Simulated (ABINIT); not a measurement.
# BeSe (F-43m): G0W0 in ABINIT against the exchange cutoff

How does the gap of BeSe (F-43m) converge in the exchange cutoff?

Program: ABINIT 10.8.3. Level of theory: PBE and many-body steps on it, plane waves. Results are calculated unless marked as measured.

This is a report of a sequence of runs, with most program output left out.

The database entry behind the starting cell differs from later determinations by our own check (about 1.3 % short), so it need not match the best structure at ambient conditions.

**1. Starting point**

The structure is cubic, space group F-43m (No. 216). Conventional cell: a = 5.070 Å, b = 5.070 Å, c = 5.070 Å, α = 90.00°, β = 90.00°, γ = 90.00°. Be has 4 Se at 2.20 Å nearest. Se has 4 Be at 2.20 Å nearest. Farther neighbours and most contacts between anions are not listed.

The cell and positions come from the Crystallography Open Database and are kept as given unless a step says otherwise.

**2. Screening, 4×4×4 mesh, 28 bands, screening to 106.1 eV**

This step: ABINIT 10.8.3; RPA screening on PBE, plane waves, norm-conserving pseudopotentials.

The RPA dielectric matrix is built and inverted for each q.

Contents of run.abi:

```
acell 3*1.0 Angstrom
rprim 
  -0.000000000000 2.535000000000 2.535000000000
  2.535000000000 0.000000000000 2.535000000000
  2.535000000000 2.535000000000 -0.000000000000
ntypat 2
znucl 4 34
natom 2
typat 1 2
xred 
  0.000000000000 0.000000000000 0.000000000000
  0.250000000000 0.250000000000 0.250000000000
pp_dirpath "pseudos"
pseudos "Be.upf, Se.upf"
ecut 39
ngkpt 4 4 4
nshiftk 1
shiftk 0 0 0
kptopt 1
chksymbreak 0
istwfk *1
occopt 1
irdwfk 1
optdriver 3
nband 28
ecuteps 3.9
inclvkb 2
awtr 1
symchi 1
indata_prefix "in"
outdata_prefix "out"
tmpdata_prefix "tmp"
```

Run with:

```
$ OMP_NUM_THREADS=1 mpirun -n 4 abinit run.abi > log
```

Wall time 6.8 s (4 MPI ranks of Arm Neoverse N1, shared host); peak memory 0.41 GiB.

Numbers from this step:

- ε∞ with local fields, on this mesh, along the program's q direction: 6.91
- the same without local fields: 7.894
- plasma frequency: 29.09 eV
- plane waves in the screening matrix: 65

Local fields lower ε∞ by 12 %. On a Γ-centred mesh this coarse the value itself is usually too large, while a short band sum pulls it down.

**3. 3.9 Ha**

This step: G0W0 on PBE, plane waves, norm-conserving pseudopotentials.

run.abi, as its differences from that of step 2:

```diff
@@ -23,8 +23,17 @@
 irdwfk 1
-optdriver 3
+optdriver 4
 nband 28
+gwcalctyp 0
+ecutsigx 3.9
+symsigma 1
+nkptgw 2
+kptgw 
+  0.0000000000 0.0000000000 0.0000000000
+  0.5000000000 0.5000000000 0.0000000000
+bdgw 
+  8 14
+  9 12
 ecuteps 3.9
-inclvkb 2
-awtr 1
-symchi 1
+irdscr 1
+ppmodel 1
 indata_prefix "in"
```

It took 3.4 s on 4 MPI ranks; peak memory 0.36 GiB.

This step gave:

* G0W0 gap on the points computed: 3.674 eV
* starting gap on the mesh: 2.536 eV
* k of the valence top: 0, 0, 0
* k of the conduction bottom: 0.5, 0.5, 0
* Z at the valence top: 0.815
* Z at the conduction bottom: 0.831
* least direct G0W0 gap on the computed points: 6.691 eV

**4. 7.8 Ha**

run.abi, as its differences from that of step 3:

```diff
@@ -26,3 +26,3 @@
 gwcalctyp 0
-ecutsigx 3.9
+ecutsigx 7.8
 symsigma 1
```

Run time: 3.5 s. Hardware: 4 MPI ranks; peak memory 0.35 GiB; 14 s of CPU time.

Numbers from this step:

* G0W0 gap on the points computed: 4.075 eV
* starting gap on the mesh: 2.536 eV
* k of the valence top: 0, 0, 0
* k of the conduction bottom: 0.5, 0.5, 0
* Z at the valence top: 0.815
* Z at the conduction bottom: 0.831
* least direct G0W0 gap on the computed points: 6.59 eV

**5. 15.6 Ha**

The self-energy is evaluated for the states that the input lists, and the levels follow from it, in one-shot runs by the linearised quasiparticle equation.

run.abi, as its differences from that of step 4:

```diff
@@ -26,3 +26,3 @@
 gwcalctyp 0
-ecutsigx 7.8
+ecutsigx 15.6
 symsigma 1
```

It took 3.5 s on 4 MPI ranks; peak memory 0.37 GiB; 14 s of CPU time.

This step gave:

```
G0W0 gap on the points computed              : 4.194 eV
starting gap on the mesh                     : 2.536 eV
k of the valence top                         : 0, 0, 0
k of the conduction bottom                   : 0.5, 0.5, 0
least direct G0W0 gap on the computed points : 6.431 eV
```

The gap on the mesh goes from 2.54 eV to 4.19 eV, a correction of +1.66 eV.

**6. 27.3 Ha**

run.abi, as its differences from that of step 5:

```diff
@@ -26,3 +26,3 @@
 gwcalctyp 0
-ecutsigx 15.6
+ecutsigx 27.3
 symsigma 1
```

The job ended after 3.7 s (4 MPI ranks; peak memory 0.44 GiB; 14 s of CPU time).

This step gave:

```yaml
g0w0_gap_on_the_points_computed: 4.221 eV
starting_gap_on_the_mesh: 2.536 eV
k_of_the_valence_top: 0, 0, 0
k_of_the_conduction_bottom: 0.5, 0.5, 0
least_direct_g0w0_gap_on_the_computed_points: 6.434 eV
```

Against the run before, the gap moves by +0.027 eV.

**7. 39 Ha**

run.abi, as its differences from that of step 6:

```diff
@@ -26,3 +26,3 @@
 gwcalctyp 0
-ecutsigx 27.3
+ecutsigx 39
 symsigma 1
```

It took 3.9 s on 4 MPI ranks; peak memory 0.51 GiB; 15 s of CPU time.

Numbers from this step:

```
G0W0 gap on the points computed              : 4.215 eV
starting gap on the mesh                     : 2.536 eV
k of the valence top                         : 0, 0, 0
k of the conduction bottom                   : 0.5, 0.5, 0
least direct G0W0 gap on the computed points : 6.429 eV
```

Against the run before, the gap moves by −0.006 eV.

**8. The runs together**

Times are wall times on 4 MPI ranks of Arm Neoverse N1, shared host, good to a factor of about two. A run's time includes the screening step that it read.

| run | mesh | bands | screening cutoff (eV) | DFT gap (eV) | gap on the mesh (eV) | direct (eV) | ε∞ used | time |
| --- | --- | --- | --- | --- | --- | --- | --- | --- |
| 3.9 Ha | 4×4×4 | 28 | 106.1 | 2.536 | 3.674 | 6.691 | 6.91 | 10 s |
| 7.8 Ha | 4×4×4 | 28 | 106.1 | 2.536 | 4.075 | 6.590 | 6.91 | 10 s |
| 15.6 Ha | 4×4×4 | 28 | 106.1 | 2.536 | 4.194 | 6.431 | 6.91 | 10 s |
| 27.3 Ha | 4×4×4 | 28 | 106.1 | 2.536 | 4.221 | 6.434 | 6.91 | 10 s |
| 39 Ha | 4×4×4 | 28 | 106.1 | 2.536 | 4.215 | 6.429 | 6.91 | 11 s |

**9. Outcome**

| Item | Value |
| --- | --- |
| 3.9 Ha | 3.674 eV |
| 7.8 Ha | 4.075 eV |
| 15.6 Ha | 4.194 eV |
| 27.3 Ha | 4.221 eV |
| 39 Ha | 4.215 eV |
| known limits | not at the basis limit; exchange with frozen shells missing; no spin-orbit coupling; coarse k mesh |

The setting moved: exchange cutoff. From 3.9 Ha to 39 Ha the gap moves by +0.54 eV. It holds to 0.03 eV from 15.6 Ha on. Bands and screening cutoff are coupled, so a series along one setting does not show full convergence. Below the screening cutoff the correlation part is cut too. Bands and cutoff are finite, so the gap is not at the basis limit. The miss can reach some tenths of an eV and take either sign; the mesh is an error of its own. In the G0W0 runs levels were corrected at 2 k points alone, so a gap called «on the mesh» is the least over those, and an edge elsewhere would be missed. The 4×4×4 mesh is coarse for this cell, which bears on the long-range parts of exchange and screening. The norm-conserving file of at least one element keeps a d shell over frozen s and p shells of the same row. Exchange with those shells is missing from the self-energy, an error of 0.3 to 0.9 eV in cases checked, whose sign depends on which edge lies on those atoms. The many-body steps are scalar-relativistic: spin-orbit coupling is not in them.

[Paths, hosts, dates, memory and timing lines, banners, echoed tables and standing remarks are left out of the program output.]

[Logs are printed without paths, hosts, clocks, repeated set-up lines and the standing remarks that a program may print on its own settings, such as how far it seeks lower states.]

[Runs of the session that timed out or met a known fault of the program may be left out.]

[Hosts, paths, dates, database ids (printed as entryN), source tags and the programs' standing remarks are cut or masked in the printed files.]

[G0W0 gaps are taken among the corrected bands and points alone; a level outside them can change the order at an edge.]

[Where the unnamed code stands beside ABINIT at settings called matched, ABINIT's density can come from a denser mesh and the files from another edition; pairs whose starting gaps differed by over 0.03 eV were left out, so agreement reads better than it is.]
